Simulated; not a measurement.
## The substitutional impurity W_Ga in GaN (F-43m) at charge 0

Wanted: the geometry of W_Ga at charge 0 in GaN (F-43m), and the states that it brings. We take a cell of 54 host atoms with 1 Ga taken out and 1 W put in.

Calculated with an electronic-structure code; plane-wave PAW DFT, r2SCAN; relaxation and single points of a defect supercell.

### Step 1. The starting structure

The cell holds 54 atoms: 26 Ga, 27 N and 1 W. Cell: a = 9.542 Å, b = 9.542 Å, c = 9.542 Å, α = 60.0°, β = 60.0°, γ = 60.0°. It derives from GaN (space group F-43m). Nearest the centre at fractional (0.333, 0.667, 0.667): W35 at 0.00 Å, N30 at 1.95 Å, N18 at 1.95 Å, N34 at 1.95 Å, N36 at 1.95 Å, Ga33 at 3.18 Å, Ga17 at 3.18 Å, Ga29 at 3.18 Å.

Coordinates:

```xyz
54
Lattice="0.0000 6.7473 6.7473 6.7473 0.0000 6.7473 6.7473 6.7473 0.0000" Properties=species:S:1:pos:R:3 pbc="T T T"
Ga    0.0000    0.0000    0.0000
N     1.1245    1.1245    1.1245
Ga    2.2491    2.2491    0.0000
N     3.3736    3.3736    1.1245
Ga    4.4982    4.4982    0.0000
N     5.6227    5.6227    1.1245
Ga    2.2491    0.0000    2.2491
N     3.3736    1.1245    3.3736
Ga    4.4982    2.2491    2.2491
N     5.6227    3.3736    3.3736
Ga    6.7473    4.4982    2.2491
N     7.8718    5.6227    3.3736
Ga    4.4982    0.0000    4.4982
N     5.6227    1.1245    5.6227
Ga    6.7473    2.2491    4.4982
N     7.8718    3.3736    5.6227
Ga    8.9964    4.4982    4.4982
N    10.1209    5.6227    5.6227
Ga    0.0000    2.2491    2.2491
N     1.1245    3.3736    3.3736
Ga    2.2491    4.4982    2.2491
N     3.3736    5.6227    3.3736
Ga    4.4982    6.7473    2.2491
N     5.6227    7.8718    3.3736
Ga    2.2491    2.2491    4.4982
N     3.3736    3.3736    5.6227
Ga    4.4982    4.4982    4.4982
N     5.6227    5.6227    5.6227
Ga    6.7473    6.7473    4.4982
N     7.8718    7.8718    5.6227
Ga    4.4982    2.2491    6.7473
N     5.6227    3.3736    7.8718
Ga    6.7473    4.4982    6.7473
N     7.8718    5.6227    7.8718
W     8.9964    6.7473    6.7473
N    10.1209    7.8718    7.8718
Ga    0.0000    4.4982    4.4982
N     1.1245    5.6227    5.6227
Ga    2.2491    6.7473    4.4982
N     3.3736    7.8718    5.6227
Ga    4.4982    8.9964    4.4982
N     5.6227   10.1209    5.6227
Ga    2.2491    4.4982    6.7473
N     3.3736    5.6227    7.8718
Ga    4.4982    6.7473    6.7473
N     5.6227    7.8718    7.8718
Ga    6.7473    8.9964    6.7473
N     7.8718   10.1209    7.8718
Ga    4.4982    4.4982    8.9964
N     5.6227    5.6227   10.1209
Ga    6.7473    6.7473    8.9964
N     7.8718    7.8718   10.1209
Ga    8.9964    8.9964    8.9964
N    10.1209   10.1209   10.1209
```

Known beforehand: the electronic dielectric constant, 6.00, and the static one, 10.56, computed on the host (DFPT, PBEsol, on the r2SCAN cell), and a cell off the functional's own equilibrium shifts the ionic part.

The cell's shortest repeat is 9.5 Å.

Spin is on, and the cell's moment is fixed at 3 μB.

### Step 2. Relaxing the atoms, r2SCAN

Each atom starts 0.05 Å or so off its site in a random direction: a symmetric start keeps its symmetry, and would miss off-centre moves and Jahn–Teller distortions. Forces are taken on a 2×2×2 shifted mesh. The moment is locked at 3 μB to get this spin state; other moments, where tried, are runs of their own.

The input, q0_M3.relax/input.yaml:

```yaml
crystal:
  lattice:
    - [0.0, 6.74729083, 6.74729083]
    - [6.74729083, 0.0, 6.74729083]
    - [6.74729083, 6.74729083, 0.0]
  atoms:
    - { symbol: Ga, position: [0.0, 0.0, 0.0] }
    - { symbol: "N", position: [0.08333333, 0.08333333, 0.08333333] }
    - { symbol: Ga, position: [0.0, 0.0, 0.33333333] }
    - { symbol: "N", position: [0.08333333, 0.08333333, 0.41666667] }
    - { symbol: Ga, position: [0.0, 0.0, 0.66666667] }
    - { symbol: "N", position: [0.08333333, 0.08333333, 0.75] }
    - { symbol: Ga, position: [0.0, 0.33333333, 0.0] }
    - { symbol: "N", position: [0.08333333, 0.41666667, 0.08333333] }
    - { symbol: Ga, position: [0.0, 0.33333333, 0.33333333] }
    - { symbol: "N", position: [0.08333333, 0.41666667, 0.41666667] }
    - { symbol: Ga, position: [0.0, 0.33333333, 0.66666667] }
    - { symbol: "N", position: [0.08333333, 0.41666667, 0.75] }
    - { symbol: Ga, position: [0.0, 0.66666667, 0.0] }
    - { symbol: "N", position: [0.08333333, 0.75, 0.08333333] }
    - { symbol: Ga, position: [0.0, 0.66666667, 0.33333333] }
    - { symbol: "N", position: [0.08333333, 0.75, 0.41666667] }
    - { symbol: Ga, position: [0.0, 0.66666667, 0.66666667] }
    - { symbol: "N", position: [0.08333333, 0.75, 0.75] }
    - { symbol: Ga, position: [0.33333333, 0.0, 0.0] }
    - { symbol: "N", position: [0.41666667, 0.08333333, 0.08333333] }
    - { symbol: Ga, position: [0.33333333, 0.0, 0.33333333] }
    - { symbol: "N", position: [0.41666667, 0.08333333, 0.41666667] }
    - { symbol: Ga, position: [0.33333333, 0.0, 0.66666667] }
    - { symbol: "N", position: [0.41666667, 0.08333333, 0.75] }
    - { symbol: Ga, position: [0.33333333, 0.33333333, 0.0] }
    - { symbol: "N", position: [0.41666667, 0.41666667, 0.08333333] }
    - { symbol: Ga, position: [0.33333333, 0.33333333, 0.33333333] }
    - { symbol: "N", position: [0.41666667, 0.41666667, 0.41666667] }
    - { symbol: Ga, position: [0.33333333, 0.33333333, 0.66666667] }
    - { symbol: "N", position: [0.41666667, 0.41666667, 0.75] }
    - { symbol: Ga, position: [0.33333333, 0.66666667, 0.0] }
    - { symbol: "N", position: [0.41666667, 0.75, 0.08333333] }
    - { symbol: Ga, position: [0.33333333, 0.66666667, 0.33333333] }
    - { symbol: "N", position: [0.41666667, 0.75, 0.41666667] }
    - { symbol: W, position: [0.33333333, 0.66666667, 0.66666667], spin: 3.0 }
    - { symbol: "N", position: [0.41666667, 0.75, 0.75] }
    - { symbol: Ga, position: [0.66666667, 0.0, 0.0] }
    - { symbol: "N", position: [0.75, 0.08333333, 0.08333333] }
    - { symbol: Ga, position: [0.66666667, 0.0, 0.33333333] }
    - { symbol: "N", position: [0.75, 0.08333333, 0.41666667] }
    - { symbol: Ga, position: [0.66666667, 0.0, 0.66666667] }
    - { symbol: "N", position: [0.75, 0.08333333, 0.75] }
    - { symbol: Ga, position: [0.66666667, 0.33333333, 0.0] }
    - { symbol: "N", position: [0.75, 0.41666667, 0.08333333] }
    - { symbol: Ga, position: [0.66666667, 0.33333333, 0.33333333] }
    - { symbol: "N", position: [0.75, 0.41666667, 0.41666667] }
    - { symbol: Ga, position: [0.66666667, 0.33333333, 0.66666667] }
    - { symbol: "N", position: [0.75, 0.41666667, 0.75] }
    - { symbol: Ga, position: [0.66666667, 0.66666667, 0.0] }
    - { symbol: "N", position: [0.75, 0.75, 0.08333333] }
    - { symbol: Ga, position: [0.66666667, 0.66666667, 0.33333333] }
    - { symbol: "N", position: [0.75, 0.75, 0.41666667] }
    - { symbol: Ga, position: [0.66666667, 0.66666667, 0.66666667] }
    - { symbol: "N", position: [0.75, 0.75, 0.75] }
  host:
    repeats: [3, 3, 3]
    atoms:
      - { symbol: Ga, position: [0.0, 0.0, 0.0] }
      - { symbol: "N", position: [0.25, 0.25, 0.25] }
basis:
  ecutwfc: 500
  xc_grid: 2
hamiltonian:
  xc: r2scan
  pseudopotentials: { kind: paw, paw: { folder: soft_1 } }
kpoints:
  mp_grid: { grid: [2, 2, 2], shift: [0.5, 0.5, 0.5] }
magnetization:
  spin_polarized: true
  initial_magnetization: 3
  spin_locking: { lock_magnetization: hard }
scf:
  occupations: { method: fixed }
  max_iter: 100
output:
  forces: true
  charged_corrections:
    epsilon: 6.0
    static_epsilon: 10.56
    defect_position: [0.333333, 0.666667, 0.666667]
relax:
  f_tol: 0.02
  max_steps: 80
  random_displacement: { amplitude: 0.05, seed: 3652 }
checkpoint:
  write: "../q0_M3.relax.run"
  compress: false
  write_wavefunctions: true
  write_every: 100000
```

On the command line:

```sh
> dft run input.yaml --threads 4 --pin off --max-ram 15073MiB --backend cpu --events-out ev --progress --plain --runs-dir out
```

Numbers of over 12 decimals in the logs are rounded to 6 here.

The program printed:

```text
[... repeated set-up lines and file paths are left out, and long positions are rounded to six places ...]
Warning: This run holds its total moment fixed (magnetization.spin_locking.lock_magnetization: hard) and mixes its density by anderson or broyden (scf.mixing.algorithm, typed or taken by auto). [...]
Engine: dft, aarch64-unknown-linux-gnu
Pseudopotentials: kind: paw
Pseudopotential: Ga, paw, valence charge 13, recommended cutoff 500 eV (meta_gga), soft_1/Ga.paw
Pseudopotential: N, paw, valence charge 5, recommended cutoff 500 eV (meta_gga), soft_1/N.paw
Pseudopotential: W, paw, valence charge 14, recommended cutoff 500 eV (meta_gga), soft_1/W.paw
Functional definition: r2SCAN
  parameter k0 = 0.174
  parameter k1 = 0.065
  parameter a1 = 4.9479
  exchange = r2scan_x(k0 = k0, k1 = k1, a1 = a1)
  correlation = r2scan_c
Crystal: 54 atoms, lattice volume = 614.353 Å³
Basis set: ecut = 500 eV, 15593 PW (Γ), exchange–correlation on 144×144×144 points (8 copies of the dense FFT grid, shifted against one another)
Bands: 299, of which v1, the nominal top of the filled ones, is band 244 counted from 1 (243 counted from 0)
Symmetry: 1 space group operations
k-points: 4 of 8 (time reversal used)
Non-local potential: Ga, projectors of the file, l = 0: 2, l = 1: 2, l = 2: 3, l = 3: 1
Non-local potential: N, projectors of the file, l = 0: 2, l = 1: 2, l = 2: 1
Non-local potential: W, projectors of the file, l = 0: 3, l = 1: 2, l = 2: 2, l = 3: 1
PAW form: soft (Blöchl's): semilocal exchange-correlation on the pseudo side does not see the compensation charge
PAW frozen core: Ga, regenerated for the run's functional (the file was generated under x = pbe(κ = 0.804, μ = 0.219515), c = pbe(β = 0.066725))
PAW frozen core: N, regenerated for the run's functional (the file was generated under x = pbe(κ = 0.804, μ = 0.219515), c = pbe(β = 0.066725))
PAW frozen core: W, regenerated for the run's functional (the file was generated under x = pbe(κ = 0.804, μ = 0.219515), c = pbe(β = 0.066725))
PAW one-centre angular grid: Ga, 590 points (default); XC on 160 Gauss nodes
PAW one-centre angular grid: N, 302 points (default); XC on 160 Gauss nodes
PAW one-centre angular grid: W, 590 points (default); XC on 160 Gauss nodes
Initial density: superposition of atomic densities (chi_scale 0.1, normalization cell, long waves kept (reshape's long-wave potential 0.31 eV rms))
Starting moments: Σ|m| = 3 μB on 1 of 54 sites
Initial wavefunctions: pseudopotential atomic-orbital guess
Functional: x = r2scan, c = r2scan; τ floored in thin density (d = 2e-4 eV/Å³)
SCF iter   1: F=—  HF=-119380.219324 eV  |F-HF|=—  |Δ(HF+E_count)|=         —  Δρ=7.04e-2 (↑7.04e-2 ↓6.01e-2)  dr2=1.03e2  dr2_τ=2.52e0  dr2_m=2.98e0  M=3.000 μB ∫|m|=3.227 μB  β_m=1.20  ethr=3.10e-3  ⟨swp⟩=4.6  Hψ=6402  notcnv=0  defer=403
preconditioner: auto → Resta (q_TF=auto, 2.625 Å⁻¹)  ε∞=4.4  [insulator: Δε(μ)=0.041 eV  Ē_g=17.735 eV  n_scr=168 (ndim 8)  ℏωp=32.8 eV  f_vac=0.000  ε∞_Penn≈4.4]
spin=Collinear: Resta preconditioning applied to the charge; magnetization (m = ρ↑ − ρ↓) channel mixes plain (no charge-response kernel on spin).
SCF iter   2: F=—  HF=-119364.750533 eV  |F-HF|=—  |Δ(HF+E_count)|=    1.55e1  Δρ=3.84e-2 (↑3.83e-2 ↓3.84e-2)  dr2=2.44e1  dr2_τ=3.72e-1  dr2_m=7.05e-1  M=3.000 μB ∫|m|=3.218 μB  β_m=1.20  ethr=3.10e-3  ⟨swp⟩=2.6  Hψ=4633  notcnv=0  defer=415  κ⁻¹=1.0e0(r=1)
SCF iter   3: F=—  HF=-119364.130954 eV  |F-HF|=—  |Δ(HF+E_count)|=   6.20e-1  Δρ=2.26e-2 (↑2.24e-2 ↓2.26e-2)  dr2=7.50e0  dr2_τ=3.08e-2  dr2_m=7.58e-2  M=3.000 μB ∫|m|=3.160 μB  β_m=1.20  ethr=3.10e-3  ⟨swp⟩=2.0  Hψ=4377  notcnv=0  defer=414  κ⁻¹=1.1e-1(r=2)
SCF iter   4: F=—  HF=-119364.011841 eV  |F-HF|=—  |Δ(HF+E_count)|=   1.19e-1  Δρ=1.27e-2 (↑1.22e-2 ↓1.27e-2)  dr2=2.19e0  dr2_τ=1.93e-2  dr2_m=6.85e-3  M=3.000 μB ∫|m|=3.145 μB  β_m=1.20  ethr=1.54e-3  ⟨swp⟩=2.4  Hψ=2974  notcnv=0  defer=422  κ⁻¹=2.0e-2(r=3)
SCF iter   5: F=—  HF=-119363.970741 eV  |F-HF|=—  |Δ(HF+E_count)|=   4.11e-2  Δρ=4.82e-3 (↑4.82e-3 ↓4.75e-3)  dr2=3.63e-1  dr2_τ=3.98e-3  dr2_m=2.11e-3  M=3.000 μB ∫|m|=3.147 μB  β_m=1.20  ethr=4.50e-4  ⟨swp⟩=2.2  Hψ=3476  notcnv=0  defer=425  κ⁻¹=2.6e-3(r=4)
SCF iter   6: F=—  HF=-119363.978253 eV  |F-HF|=—  |Δ(HF+E_count)|=   7.51e-3  Δρ=2.05e-3 (↑2.02e-3 ↓2.05e-3)  dr2=6.96e-2  dr2_τ=6.88e-4  dr2_m=6.56e-4  M=3.000 μB ∫|m|=3.157 μB  β_m=1.20  ethr=7.45e-5  ⟨swp⟩=2.5  Hψ=3296  notcnv=0  defer=427  κ⁻¹=9.6e-4(r=5)
SCF iter   7: F=—  HF=-119364.002022 eV  |F-HF|=—  |Δ(HF+E_count)|=   2.38e-2  Δρ=1.37e-3 (↑1.33e-3 ↓1.37e-3)  dr2=1.83e-2  dr2_τ=1.18e-4  dr2_m=1.17e-4  M=3.000 μB ∫|m|=3.156 μB  β_m=1.20  ethr=1.43e-5  ⟨swp⟩=3.6  Hψ=3967  notcnv=0  defer=428  κ⁻¹=8.2e-5(r=6)
SCF iter   8: F=—  HF=-119364.012416 eV  |F-HF|=—  |Δ(HF+E_count)|=   1.04e-2  Δρ=7.39e-4 (↑7.39e-4 ↓6.98e-4)  dr2=5.89e-3  dr2_τ=4.02e-5  dr2_m=6.08e-5  M=3.000 μB ∫|m|=3.152 μB  β_m=1.20  ethr=3.76e-6  ⟨swp⟩=2.0  Hψ=4030  notcnv=0  defer=428  κ⁻¹=3.1e-5(r=7)
SCF iter   9: F=—  HF=-119364.014718 eV  |F-HF|=—  |Δ(HF+E_count)|=   2.30e-3  Δρ=1.42e-4 (↑1.29e-4 ↓1.42e-4)  dr2=2.16e-4  dr2_τ=4.29e-6  dr2_m=2.42e-5  M=3.000 μB ∫|m|=3.153 μB  β_m=1.20  ethr=1.21e-6  ⟨swp⟩=3.0  Hψ=4303  notcnv=0  defer=428  κ⁻¹=7.5e-6(r=8)
[...]
relax step   1: F+E_penalty+E_count = -119364.01510867 eV  Δ(F+E_penalty+E_count) = +0.000e0 eV  max|allowed force component| = 1.654e0 eV/Å  Δτ_max = 0.0000 Å  (13 SCF iters, dr2 threshold 1.00e-5 eV, accepted)
[...]
relax step   2: F+E_penalty+E_count = -119365.27344888 eV  Δ(F+E_penalty+E_count) = -1.258e0 eV  max|allowed force component| = 8.929e-1 eV/Å  Δτ_max = 0.0754 Å  (7 SCF iters, dr2 threshold 1.00e-4 eV, accepted)
relax step   3: F+E_penalty+E_count = -119365.65344847 eV  Δ(F+E_penalty+E_count) = -3.800e-1 eV  max|allowed force component| = 6.440e-2 eV/Å  Δτ_max = 0.0443 Å  (7 SCF iters, dr2 threshold 4.98e-5 eV, accepted)
relax step   4: F+E_penalty+E_count = -119365.65442863 eV  Δ(F+E_penalty+E_count) = -9.802e-4 eV  max|allowed force component| = 7.662e-2 eV/Å  Δτ_max = 0.0185 Å  (10 SCF iters, accepted)
[...]
relax step   5: F+E_penalty+E_count = -119365.65521461 eV  Δ(F+E_penalty+E_count) = -7.860e-4 eV  max|allowed force component| = 1.179e-2 eV/Å  Δτ_max = 0.0052 Å  (9 SCF iters, accepted)
NSCF: frozen V_eff on 4 k-points
the band table was solved once a step of the walk had ended and its energy, with any forces and stress, was formed, with the checks that follow a solve (9338 applications of the Hamiltonian). They found nothing against the state; [...]
iter 1 solved again at ethr=6.50e-12 eV; its pass at ethr=3.10e-3 eV (dr2=3.16e-8 eV) is discarded
SCF iter   1: F=—  HF=-119365.655215 eV  |F-HF|=—  |Δ(HF+E_count)|=         —  Δρ=1.35e-6 (↑1.35e-6 ↓1.08e-6)  dr2=3.17e-8  dr2_τ=2.50e-10  dr2_m=6.62e-10  M=3.000 μB ∫|m|=3.138 μB  β_m=1.20  ethr=6.50e-12  ⟨swp⟩=1.0  Hψ=6640  notcnv=0
SCF iter   2: F=-119365.655215 eV  HF=-119365.655215 eV  |F-HF|=6.45e-9  |Δ(HF+E_count)|=   1.27e-8  Δρ=9.82e-7 (↑9.82e-7 ↓8.71e-7)  dr2=2.18e-8  dr2_τ=1.22e-10  dr2_m=9.36e-11  M=3.000 μB ∫|m|=3.138 μB  ethr=6.50e-12  ⟨swp⟩=3.0  Hψ=5561  notcnv=0
SCF 6 converged in 2 iterations: F = -119365.655215 eV  dr2 = 2.18e-8
NSCF: frozen V_eff on 4 k-points
the band table was solved once a step of the walk had ended and its energy, with any forces and stress, was formed, with the checks that follow a solve (7142 applications of the Hamiltonian). They found nothing against the state; [...]
SCF converged after 2 iterations
Stability not checked: this state was not tested for a lower state beside it, because the mixer in use, unlike msr1, does not test its closes by its own steps (another_mixer; see scf.mixing.algorithm and scf.lower_state_search)
Magnetization: 3.0000 μB (245.0000 up, 242.0000 down)
Absolute magnetization: 3.1261 μB (∫|ρ↑−ρ↓|, with the PAW one-centre terms)
Spin contamination: 0.0135 ħ² per cell (⟨S²⟩ above its minimum at these occupations)
Per-site moments (μB) at R_I (Å): [(0.00132879, 0.802536), (0.00520198, 0.802478), (0.00108395, 0.802983), [... 51 left out ...]
Free energy (F): -119365.655215 eV
Harris-Foulkes:  -119365.655215 eV  (|F-HF|=6.45e-9)
Internal energy: -119365.655215 eV  (E = F + TS)
E sigma→0 (E₀):  -119365.655215 eV
Fermi energy:    12.747155 (↑ 12.935916, ↓ 9.563028) eV
--- Per-component energies (eV) ---
  E_band       = -505.060637
  E_kinetic    = 6815.219260
  E_local      = -37567.191790  (includes V_loc(G=0)·N_el)
  E_nonlocal   = -1366.926854
  E_hartree    = 23661.007201
  E_xc         = -3323.974980
  E_vxc        = -3980.442106  (∫ρ·V_xc dr)
  E_paw        = -64414.127383  (= ΣΔE_a)
  E_vpaw       = -11944.684953  (= ΣTr[D̂ρ^β])
  E_aug_tail   = 0.000518  (compensation charges beyond the density's cutoff)
  E_vtau       = 216.950818  (kinetic-family band-sum trace: ∫τ·v_τ [+ j·A + Jᵃ·Aᵃ] dr)
  E_ewald      = -43151.295084
  E_core_change = -18.366102  (= ΣΔE_core)
  E_smearing   = -0.000000  (= −TS)
  E_closure    = 0.000000  (closes the sum)
  Σ components = -119365.655215   (vs F -119365.655215, Δ=0.00e0)
--- Forces (eV/Å), atoms counted from 1 ---
  atom   1  Ga    -0.00375112    -0.00027031    -0.00173799
  atom   2  N     -0.00002698     0.00048867    -0.00162271
  [... 14 atoms left out ...]
  atom  17  Ga     0.00212072     0.00199597     0.00305644
  atom  18  N     -0.00129129     0.00056516     0.00035146
  [... 6 atoms left out ...]
  atom  25  Ga     0.00240003     0.00660728    -0.00325419
  [... 3 atoms left out ...]
  atom  29  Ga    -0.00306308    -0.00189447    -0.00217084
  atom  30  N      0.00014021    -0.00097642     0.00203093
  [... 2 atoms left out ...]
  atom  33  Ga     0.00036060    -0.00143464     0.00002213
  atom  34  N      0.00164432     0.00059665    -0.00110348
  atom  35  W      0.01187318    -0.00354573    -0.00328171
  atom  36  N      0.00125885     0.00286052     0.00399053
  [... 10 atoms left out ...]
  atom  47  Ga    -0.00189330     0.00625743     0.00271178
  [... 7 atoms left out ...]
  max |Σ_I F_I| component: 6.90e-3 eV/Å
--- Band table (eV; the first three rows and the last of 8) ---
  k-point 0 ↑: bands = ["-64.7922", "-28.7460", "-28.7196", "-28.7143", [... 291 left out ...] "19.1845", "19.1925", "19.1942", "19.4321"]
  k-point 1 ↑: bands = ["-64.7922", "-28.7460", "-28.7196", "-28.7143", [... 291 left out ...] "19.0885", "19.1187", "19.2039", "19.5185"]
  [... further k-points left out ...]
--- Relaxed structure (5 steps of the walk, 5 accepted, 0 SCFs on fresh bases) ---
  F+E_penalty+E_count = -119365.65521461 eV   max|allowed force component| = 1.179e-2 eV/Å
  atoms:
    - { symbol: Ga, position: [-0.000893, 0.000503, -0.000224] }
    - { symbol: N, position: [0.082897, 0.083495, 0.082754] }
    [... 14 atoms left out ...]
    - { symbol: Ga, position: [-0.003337, 0.666447, 0.665742] }
    - { symbol: N, position: [0.075172, 0.752602, 0.751888] }
    [... 6 atoms left out ...]
    - { symbol: Ga, position: [0.331849, 0.331868, 0.002596] }
    [... 3 atoms left out ...]
    - { symbol: Ga, position: [0.332269, 0.330626, 0.665771] }
    - { symbol: N, position: [0.418653, 0.408584, 0.752154] }
    [... 2 atoms left out ...]
    - { symbol: Ga, position: [0.332288, 0.666460, 0.329875] }
    - { symbol: N, position: [0.418697, 0.752887, 0.407780] }
    - { symbol: W, position: [0.334653, 0.667446, 0.666589] }
    - { symbol: N, position: [0.419395, 0.753631, 0.752913] }
    [... 10 atoms left out ...]
    - { symbol: Ga, position: [0.669142, 0.332002, 0.665258] }
    [... 7 atoms left out ...]
```

It took 14 min on 4 threads of Arm Neoverse V2, shared host; peak memory 6.2 GiB; 53 min of CPU time.

The steps of the relaxation:

```tsv
step	energy less that of the first step (eV)	largest force component (eV/Å)
1	0.0000	1.6540
2	-1.2583	0.8930
3	-1.6383	0.0644
4	-1.6393	0.0766
5	-1.6401	0.0118
```

The atoms that moved most (Å, from the sites as typed, ahead of the random displacement, the mean shift of all atoms taken out):

```tsv
atom	dx	dy	dz	length
N36	0.046	0.045	0.045	0.078
N34	-0.039	-0.039	0.035	0.065
N30	-0.038	0.035	-0.039	0.065
N18	0.032	-0.035	-0.036	0.060
Ga33	-0.023	-0.024	-0.006	0.033
Ga29	-0.022	-0.006	-0.023	0.033
Ga17	-0.006	-0.022	-0.022	0.032
Ga23	0.019	-0.012	0.018	0.029
```

The largest force component ends at 0.0118 eV/Å, within the tolerance of 0.02 eV/Å. The energy fell by 1.64 eV, counted from the randomly displaced start.

Neighbours of W35 at the end:

```tsv
atom	distance (Å)
N36	2.004
N34	2.017
N30	2.017
N18	2.022
Ga53	3.184
Ga23	3.192
Ga31	3.192
Ga51	3.196
Ga47	3.196
Ga21	3.203
Ga25	3.204
Ga5	3.208
Ga13	3.209
Ga33	3.229
Ga29	3.229
Ga17	3.234
```

[end of part 1 of 2]

[Logs are printed without paths, hosts, clocks, repeated set-up lines and the standing remarks that a program may print on its own settings, such as how far it seeks lower states.]

[Hosts, paths, dates, database ids (printed as entryN), source tags and the programs' standing remarks are cut or masked in the printed files.]

[A defect's name tells the site on which it was built; relaxed atoms can leave that site.]

[For some hosts the program warned that the k-mesh of the response run may be too coarse for force constants and the static dielectric constant; such warnings are not shown here.]
